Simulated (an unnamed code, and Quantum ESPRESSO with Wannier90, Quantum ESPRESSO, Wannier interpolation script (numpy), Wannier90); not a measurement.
**Si2Mo in the unnamed code and in Quantum ESPRESSO with Wannier90**

The same cell of Si2Mo goes through two programs. Which numbers are robust?

Method: PBE, plane waves, spinors with spin–orbit coupling; Wannier interpolation, in the unnamed code, and Quantum ESPRESSO with Wannier90.

The database entry behind the starting cell is an old determination (1927), so it need not match the best structure at ambient conditions.

### Step 1. The structure

Symmetry: I4/mmm, No. 139, tetragonal system. The conventional cell has a = 3.200 Å, b = 3.200 Å, c = 7.861 Å, α = 90.00°, β = 90.00°, γ = 90.00°. Nearest to Si lie 5 Si at 2.61 to 2.63 Å and 5 Mo at 2.62 Å. Nearest to Mo lie 10 Si at 2.62 Å. Farther neighbours are not listed.

The cell is taken from the Crystallography Open Database. 

### Step 2. The state with spin–orbit coupling, the unnamed code

Without spin–orbit coupling the spin Hall conductivity of a non-magnetic crystal vanishes, so the run uses two-component states. It also sets the energy scale for the windows of the Wannier step. A path through the zone is solved too, as a test for the model.

The input, input.yaml:

```yaml
crystal:
  lattice:
    - [-1.6, 1.6, 3.9305]
    - [1.6, -1.6, 3.9305]
    - [1.6, 1.6, -3.9305]
  atoms:
    - { symbol: Si, position: [0.333, 0.333, 0.0] }
    - { symbol: Si, position: [0.667, 0.667, 0.0] }
    - { symbol: Mo, position: [0.0, 0.0, 0.0] }
kpoints:
  mp_grid: { grid: [9, 9, 9] }
  band_path:
    path:
      - [0.0, 0.0, 0.0]
      - [0.0, 0.0, 0.5]
      - [0.25, 0.25, 0.25]
      - [0.0, 0.5, 0.0]
      - [0.0, 0.0, 0.0]
      - [0.5, 0.5, -0.5]
    npoints: 15
scf:
  occupations: { method: fermi_dirac, width: 0.05 }
  n_extra_bands: 22
  max_iter: 120
hamiltonian:
  xc: pbe
  pseudopotentials: { kind: nc_fr }
magnetization:
  noncollinear: true
  spin_orbit: true
basis:
  ecutwfc: 870.0
output:
  write_bands: true
  eigenvalues: true
checkpoint:
  write: ck
```

The run is started by

```console
dft run input.yaml --threads 4 --pin off --max-ram 9216MiB --backend cpu --events-out ev --progress --plain --runs-dir out
```

Numbers of over 12 decimals in the logs are rounded to 6 here.

The program printed:

```text
Warning: basis.ecutwfc = 870 eV is below the records' recommended 1088.45545 eV, and the density's cutoff is lower with it unless basis.ecutrho_ratio is high enough to keep the records' density cutoff: compare with a run at a higher cutoff
[...]
k-point 0: bands = [... 18 lower, 13.4679, 13.4679, 16.5183, 16.5183, 19.1535, 19.1535, 19.2206, 19.2206, ... 18 higher]
  k-point 1: bands = [... 18 lower, 14.3865, 14.3865, 15.2888, 15.2888, 18.4148, 18.4148, 19.4547, 19.4547, ... 18 higher]
  k-point 2: bands = [... 18 lower, 13.6151, 13.6151, 14.5412, 14.5412, 18.6678, 18.6678, 19.4766, 19.4766, ... 18 higher]
  k-point 74: bands = [... 18 lower, 15.2215, 15.2215, 15.5736, 15.5736, 15.7266, 15.7266, 17.0686, 17.0686, ... 18 higher]
[key lines of the parts left out:]
SCF converged after 7 iterations
Magnetization: |M| = 0.0000 μB,  M = (+0.0000, +0.0000, +0.0000) μB
Free energy (F): -2143.968395 eV
Fermi energy:    16.037351 eV
```

It took 28 s on 4 threads of Intel Xeon at 2.70GHz, shared host; peak memory 0.83 GiB.

Numbers from this step:

```
Fermi energy : 16.04 eV
```

The run, held to time reversal, converged; its Fermi energy lies at 16.04 eV on this program's zero.

The cutoff lies under the one recommended for these potentials, to save time; total energies need not be converged at it.

### Step 3. Overlaps and projections

Hall sums need up to millions of k-points, far too many to solve directly. Wannier functions carry the Hamiltonian from a coarse mesh to any point. States in the frozen window are kept exactly on the mesh, and the wide outer window gives the s and p orbitals states to project on.

Trial orbitals: Si 3s, Si 3p, Mo 5s, Mo 5p and Mo 4d (34 spinor functions). The windows are counted from the Fermi energy of the run before: outer to 44.1 eV above it, frozen to 3.0 eV.

input.yaml, the sections that differ from step 2:

```yaml
kpoints:
  mp_grid: { grid: [9, 9, 9] }
checkpoint:
  read: ck
  post_process_only: true
output:
  wannier:
    kmesh: [6, 6, 6]
    projections:
      - { species: Si, l: s, shell: 3 }
      - { species: Si, l: p, shell: 3 }
      - { species: Mo, l: s, shell: 5 }
      - { species: Mo, l: p, shell: 5 }
      - { species: Mo, l: d, shell: 4 }
    seedname: w
    disentanglement: { window: [2.48, 60.1], frozen_window: [2.48, 19.04] }
# crystal, scf, hamiltonian, magnetization, basis: as in step 2
```

The program printed:

```text
[...]
Mo: the file doesn't list 5p, so it is added from the neutral free atom
[...]
Crystal: 3 atoms, lattice volume = 40.248 Å³
Basis set: ecut = 870 eV, 2355 PW (Γ), FFT grids on a1+a3, a2+a3, a3
Bands: 44, of which v1, the nominal top of the filled ones, is band 22 counted from 1 (21 counted from 0)
Symmetry: 16 space group operations + 16 with time reversal
[...]
--- Band table (eV; the first three rows and the last of 75) ---
  k-point 0: bands = [... 18 lower, 13.4679, 13.4679, 16.5183, 16.5183, 19.1535, 19.1535, 19.2206, 19.2206, ... 18 higher]
  k-point 1: bands = [... 18 lower, 14.3865, 14.3865, 15.2888, 15.2888, 18.4148, 18.4148, 19.4547, 19.4547, ... 18 higher]
  k-point 2: bands = [... 18 lower, 13.6151, 13.6151, 14.5412, 14.5412, 18.6678, 18.6678, 19.4766, 19.4766, ... 18 higher]
  k-point 74: bands = [... 18 lower, 15.2215, 15.2215, 15.5736, 15.5736, 15.7266, 15.7266, 17.0686, 17.0686, ... 18 higher]
[key lines of the parts left out:]
Magnetization: |M| = 0.0000 μB,  M = (+0.0000, +0.0000, +0.0000) μB
Free energy (F): -2143.968395 eV
Fermi energy:    16.037351 eV
```

Run time: 1.9 min. Hardware: 4 threads; peak memory 2.8 GiB.

The run warns that some states missed the solver's threshold; the test on the path below shows whether that reached the model.

The run wrote the overlaps, projections and energies for the next step.

### Step 4. Berry-phase sums

Now the model is summed over the zone. Several meshes show the convergence; the finer ones use the symmetry of the state to skip equivalent points.

A script picks the subspace from the projections, lowers the spread by a short descent, and takes spin and orbital operators from the orthonormalised projections. Pairs of states closer than 0.02 eV are damped in the spin and orbital sums (the key broadening serves the optics alone). Meshes are rounded to multiples of the Wannier mesh, and the results are averaged over the point group, which imposes its zeros and equalities. The tops of the windows are set anew from the energies on the Wannier mesh. The key l_leaves_out drops the listed p shells from the orbital operator. 

The input, berry.in:

```
seed = w
model = projections
fermi_energy = 16.03735
temperature = 300
threads = 4
electrons = 14
meshes = 24 24 24  54 54 54  78 78 78
reduce_mesh = true
outer_window = 2.48 59.28
frozen_window = 2.48 19.04
subspace_iterations = 15
spread_steps = 150
start = atomic
l_leaves_out = 6  # p shells of the metals
broadening = 0.1
bands_file = bands.tsv
path = 0 0 0  -0 0 0.5  0.25 0.25 0.25  -0 0.5 0  0 0 0  0.5 0.5 -0.5
check_window = 1.5
```

The run is started by

```console
python berry.py berry.in
```

The program printed:

```text
Wannier interpolation of Berry-phase quantities

 bands 106, functions 34, k-points 216 (6 6 6), neighbours 10
 states in the outer window: 86 to 96; frozen: 14 to 20
 subspace: Omega_I = 31.3257 A^2 after 15 iterations; least singular value of the projections 7.97e-02; spread descent 150 steps; share on the trial orbitals 0.9830
 total spread 41.1795 A^2
   n      centre (A)                     spread (A^2)
   1   -0.4795   -0.0616    2.2782     1.0321
   2   -0.0411   -0.4805    2.2616     1.0174
   3   -0.4819   -0.0144    5.5774     1.0416
   4   -0.0263   -0.4766    5.6161     1.0044
   5   -0.0882   -0.0120    3.2180     0.8954
   6   -0.0077   -0.0871    3.2217     0.8916
[...]
sums are averaged over 32 operations of the point group (16 with time reversal)
 Fermi level of the model for 14 electrons at 300 K: 16.0949 eV (+58 meV from the typed one)

 bands on the path within 1.5 eV of the Fermi level: miss against the run's own, r.m.s. 15.7 meV, largest 54 meV (394 levels)
 model ready after 146 s

 anomalous Hall conductivity at the Fermi level (S/cm)
   mesh            T = 0: yz          zx          xy    |  T: yz          zx          xy       seconds   points summed
   24   24   24          0.0         0.0         0.0  |         0.0         0.0         0.0      21.1     13824
   54   54   54          0.0         0.0         0.0  |         0.0         0.0         0.0      23.8     16200
   78   78   78          0.0         0.0         0.0  |         0.0         0.0         0.0      62.8     42336
 mesh 24 24 24: spin Hall z:xy x:yz y:zx     -84.1      -0.2     -14.8; orbital    1639.0    2256.6    2282.7; Nernst   0.000   0.000   0.000
 mesh 54 54 54: spin Hall z:xy x:yz y:zx     -80.5       1.3      -6.8; orbital    1635.1    2256.9    2285.5; Nernst   0.000   0.000   0.000
 mesh 78 78 78: spin Hall z:xy x:yz y:zx     -80.2       1.3      -6.9; orbital    1634.7    2256.8    2286.0; Nernst   0.000   0.000   0.000
 largest part removed by the averaging on the shifted mesh 24 24 24 (noise of model and mesh): ahc 1, shc 4, ohc 9

 at the Fermi level, T = 300 K: states below 14.000, density of states 0.253 /eV a cell
[...]
plasma energies xx yy zz (eV):    2.305    2.305    2.904
[...]
spin Hall conductivity ((hbar/e) S/cm); rows current, columns field
   x         0.0        0.0        0.0
             0.0        0.0        1.3
             0.0        6.9        0.0
   y         0.0        0.0       -1.3
             0.0        0.0        0.0
            -6.9        0.0        0.0
   z         0.0      -80.2        0.0
            80.2        0.0        0.0
             0.0        0.0        0.0
 orbital (atom-centred) Hall conductivity ((hbar/e) S/cm); rows current, columns field
   x         0.0        0.0        0.0
             0.0        0.0     2256.8
             0.0    -2286.0        0.0
   y         0.0        0.0    -2256.8
             0.0        0.0        0.0
          2286.0        0.0        0.0
   z         0.0     1634.7        0.0
         -1634.7        0.0        0.0
             0.0        0.0        0.0
[...]
done after 254 s
```

Run time: 4.2 min. Hardware: 4 threads; peak memory 1.8 GiB; 9.6 min of CPU time.

Counting electrons on the dense mesh moves the Fermi energy by +58 meV from the typed one; the mesh and smearing of the self-consistent run and the miss of the model all enter. All sums of the script use the moved value.

The model follows the run's bands within 1.5 eV of the Fermi energy to 16 meV r.m.s. and 54 meV at worst, inside the 50 and 400 meV that were set as limits.

On the meshes from coarse to fine the spin Hall component z:xy at 300 K reads -84, -80 and -80 (hbar/e) S/cm. The last step changes it by under 1 %, so at the Fermi energy the sum has settled for this model.

T = 300 K, mesh [78, 78, 78]. The spin Hall conductivity by shift of the Fermi energy, zero at the neutral filling; values in (hbar/e) S/cm:

```
shift of the Fermi energy (eV)   z:xy   x:yz   y:zx
                         -1.50   -142   -130   -116
                         -1.35   -118   -162   -139
                         -1.20    -91   -122  -97.4
                         -1.05  -75.4  -86.1  -66.6
                         -0.95  -70.8  -71.7  -56.8
                         -0.80  -65.1  -56.8  -43.6
                         -0.65  -52.7  -25.3  -20.3
                         -0.50  -76.1  -14.4   -9.3
                         -0.35  -90.4  -10.8  -13.8
                         -0.20  -88.3   -5.7  -12.2
                         -0.05  -82.7   -0.4   -8.1
                          0.00  -80.2    1.3   -6.9
                          0.05  -77.7      3     -6
                          0.20    -69    8.7    0.2
                          0.35  -58.1   17.2    8.4
                          0.50  -45.9   32.8   25.2
                          0.65  -48.6   29.7   38.7
                          0.80  -62.8    5.7   26.9
                          0.95  -42.7  -47.2    -32
                          1.05    -55  -37.2  -23.5
                          1.20   -102  -21.6  -13.1
                          1.35   -142  -21.6  -19.9
                          1.50   -154  -17.5  -14.6
```

### Step 5. The state with spin–orbit coupling, Quantum ESPRESSO

The second program starts from the same cell.

The input, scf.in:

```
&control
  calculation = 'scf', prefix = 'w', outdir = './tmp', pseudo_dir = './pseudo'
/
&system
  ibrav = 0, nat = 3, ntyp = 2
  ecutwfc = 68
  occupations = 'smearing', smearing = 'fd', degauss = 0.003675
  nbnd = 45
  noncolin = .true., lspinorb = .true.
/
&electrons
  conv_thr = 1e-09, mixing_beta = 0.4, mixing_mode = 'plain', electron_maxstep = 100
/
CELL_PARAMETERS angstrom
 -1.60000000 1.60000000 3.93050000
 1.60000000 -1.60000000 3.93050000
 1.60000000 1.60000000 -3.93050000
ATOMIC_SPECIES
 Si 1.0 Si.upf
 Mo 1.0 Mo.upf
ATOMIC_POSITIONS crystal
 Si 0.33300000 0.33300000 0.00000000
 Si 0.66700000 0.66700000 0.00000000
 Mo 0.00000000 0.00000000 0.00000000
K_POINTS automatic
 9 9 9 0 0 0
```

The run is started by

```console
OMP_NUM_THREADS=1 mpirun -n 4 pw.x -nk 4 -in scf.in > scf.out
```

The program printed:

```text
[excerpt: banner, timings and solver notes left out]
Program PWSCF v.7.5 starts
     bravais-lattice index     =            0
     lattice parameter (alat)  =       8.5705  a.u.
     unit-cell volume          =     271.6091 (a.u.)^3
     number of atoms/cell      =            3
     number of atomic types    =            2
     number of electrons       =        22.00
     number of Kohn-Sham states=           45
[...]
Called by electrons:
     Called by c_bands:
     Called by *egterg:
     Called by h_psi:
     General routines
     Parallel routines
=------------------------------------------------------------------------------=
   JOB DONE.
=------------------------------------------------------------------------------=
=------------------------------------------------------------------------------=
   JOB DONE.
=------------------------------------------------------------------------------=
[key lines of the parts left out:]
!    total energy              =    -157.57950060 Ry
the Fermi energy is    16.0377 ev
convergence has been achieved in   9 iterations
```

This step gave:

| Item | Value |
| --- | --- |
| Fermi energy | 16.04 eV |

The run, held to time reversal, converged; its Fermi energy lies at 16.04 eV on this program's zero.

### Step 6. States on the Wannier mesh

This interface needs every point of a uniform mesh, without symmetry, and many empty states for the outer window.

The input, nscf.in:

```
&control
  calculation = 'nscf', prefix = 'w', outdir = './tmp', pseudo_dir = './pseudo', verbosity = 'low'
/
&system
  ibrav = 0, nat = 3, ntyp = 2
  ecutwfc = 68
  occupations = 'smearing', smearing = 'fd', degauss = 0.003675
  nbnd = 78
  noncolin = .true., lspinorb = .true.
  nosym = .true., noinv = .true.
/
&electrons
  conv_thr = 1e-09, mixing_beta = 0.4, mixing_mode = 'plain', electron_maxstep = 100, diago_full_acc = .true.
/
CELL_PARAMETERS angstrom
 -1.60000000 1.60000000 3.93050000
 1.60000000 -1.60000000 3.93050000
 1.60000000 1.60000000 -3.93050000
ATOMIC_SPECIES
 Si 1.0 Si.upf
 Mo 1.0 Mo.upf
ATOMIC_POSITIONS crystal
 Si 0.33300000 0.33300000 0.00000000
 Si 0.66700000 0.66700000 0.00000000
 Mo 0.00000000 0.00000000 0.00000000
K_POINTS crystal
216
 0.0000000000 0.0000000000 0.0000000000 0.00462963
 0.0000000000 0.0000000000 0.1666666667 0.00462963
 0.0000000000 0.0000000000 0.3333333333 0.00462963
 ... (the rest of the uniform mesh)
```

The run is started by

```console
OMP_NUM_THREADS=1 mpirun -n 4 pw.x -nk 4 -in nscf.in > nscf.out
```

The program printed:

```text
[excerpt: banner, timings and solver notes left out]
[banner, memory and clock lines left out]
     bravais-lattice index     =            0
     lattice parameter (alat)  =       8.5705  a.u.
     unit-cell volume          =     271.6091 (a.u.)^3
     number of atoms/cell      =            3
     number of atomic types    =            2
     number of electrons       =        22.00
     number of Kohn-Sham states=           78
     kinetic-energy cutoff     =      68.0000  Ry
     charge density cutoff     =     272.0000  Ry
[...]
Dense  grid:    20575 G-vectors     FFT dimensions: (  45,  45,  45)
     The potential is recalculated from file :
     ./tmp/w.save/charge-density
     Starting wfcs are   36 randomized atomic wfcs +   42 random wfcs
     Band Structure Calculation
     End of band structure calculation
     Number of k-points >= 100: set verbosity='high' to print the bands.
     the Fermi energy is    16.0861 ev
     (compare with:    16.0377 eV, computed in scf)
     XML data file, pseudopotentials, collected wavefunctions
```

### Step 7. The interface to Wannier90

Overlaps between neighbouring points give spreads and the position operator; the spin matrices serve the spin current.

The input, pw2wan.in:

```
&inputpp
  outdir = './tmp', prefix = 'w', seedname = 'w'
  write_mmn = .true., write_amn = .true., write_spn = .true., spn_formatted = .true.
/
```

The run is started by

```console
OMP_NUM_THREADS=1 mpirun -n 4 pw2wannier90.x -in pw2wan.in > pw2wannier90.out
```

The program printed:

```text
[excerpt: banner, timings and solver notes left out]
[banner, memory and clock lines left out]
     Reading nscf_save data
     ./tmp/w.save/
     IMPORTANT: XC functional enforced from input :
     Exchange-correlation= PBE
                           (   1   4   3   4   0   0   0)
     Any further DFT definition will be discarded
     Please, verify this is what you really want
     Reading collected, re-writing distributed wavefunctions
      Spin CASE ( non-collinear )
  Wannier mode is: standalone
  -----------------
  *** Reading nnkp
  -----------------
[...]
-0.000000   -0.000000    0.577188  1  1  1    1.000000
[... cut ...]
  *** Compute  A projections
  Number of local k points =      216
  AMN calculated
  ---------------
  *** Compute  M
  ---------------
  Number of local k points =      216
  MMN calculated
  ------------------
  *** Compute  Spin
  ------------------
  Number of local k points =      216
  SPIN calculated
  *** Orbital terms are not computed
  *** SHC terms are not computed
  ----------------
  *** Write bands
  ----------------
  *** Plot info is not printed
  *** Parity info is not printed
  ------------
  *** Stop pp
  ------------
     Internal routines:
     Internal routines:
```

### Step 8. Wannier90

Wannier90 first disentangles the subspace, then fixes the gauge.

The input, w.win:

```
num_wann = 34
num_bands = 70
exclude_bands = 1-8
dis_win_max = 46.07
dis_froz_max = 19.04
dis_num_iter = 200
dis_conv_tol = 1e-7
dis_mix_ratio = 0.8
num_iter = 200
conv_tol = 1e-6
conv_window = 4
num_print_cycles = 50
guiding_centres = true
spinors = true
spn_formatted = true
write_u_matrices = true
begin projections
f=0.333000,0.333000,0.000000:s;p
f=0.667000,0.667000,0.000000:s;p
f=0.000000,0.000000,0.000000:s;p;d
end projections
begin unit_cell_cart
ang
 -1.60000000 1.60000000 3.93050000
 1.60000000 -1.60000000 3.93050000
 1.60000000 1.60000000 -3.93050000
end unit_cell_cart
begin atoms_frac
Si 0.33300000 0.33300000 0.00000000
Si 0.66700000 0.66700000 0.00000000
Mo 0.00000000 0.00000000 0.00000000
end atoms_frac
mp_grid = 6 6 6
begin kpoints
 0.0000000000 0.0000000000 0.0000000000
 0.0000000000 0.0000000000 0.1666666667
 0.0000000000 0.0000000000 0.3333333333
 ... (the rest of the uniform mesh)
end kpoints
```

The run is started by

```console
OMP_NUM_THREADS=1 mpirun -n 4 wannier90.x w > wannier90.out
```

The program printed:

```text
[excerpt: banners, tables of k-points and intermediate centres left out]
                                    SYSTEM
                                    ------
                              Lattice Vectors (Ang)
                    a_1    -1.600000   1.600000   3.930500
                    a_2     1.600000  -1.600000   3.930500
                    a_3     1.600000   1.600000  -3.930500
                   Unit Cell Volume:      40.24832  (Ang^3)
                        Reciprocal-Space Vectors (Ang^-1)
                    b_1     0.000000   1.963495   0.799286
[...]
 All done: wannier90 exiting
```

Wannier90's subspace iteration was stopped at its cap, which is common practice; the check of the interpolation is the first test of the model.

Read from the output:

| Quantity | Value |
| --- | --- |
| gauge-invariant spread | 33.69 Å² |
| diagonal spread | 0.01825 Å² |
| off-diagonal spread | 8.916 Å² |
| total spread | 42.62 Å² |

Interpolated by postw90 (geninterp) along a path through the zone, the model misses the run's bands near the Fermi energy by 8 meV r.m.s. (33 meV at most).

[end of part 1 of 2]

[Logs and program files are shortened in this print: banners, set-up blocks, solver, clock and traceback lines can be left out without a mark of their own.]

[Logs are printed without paths, hosts, clocks, repeated set-up lines and the standing remarks that a program may print on its own settings, such as how far it seeks lower states.]

[Hosts, paths, dates, database ids (printed as entryN), source tags and the programs' standing remarks are cut or masked in the printed files.]

[Where a cell is said to come from a database of computed structures, the database is the Materials Project.]

[Lattice constants of own cells that a recipe calls measured were typed without a cited source.]
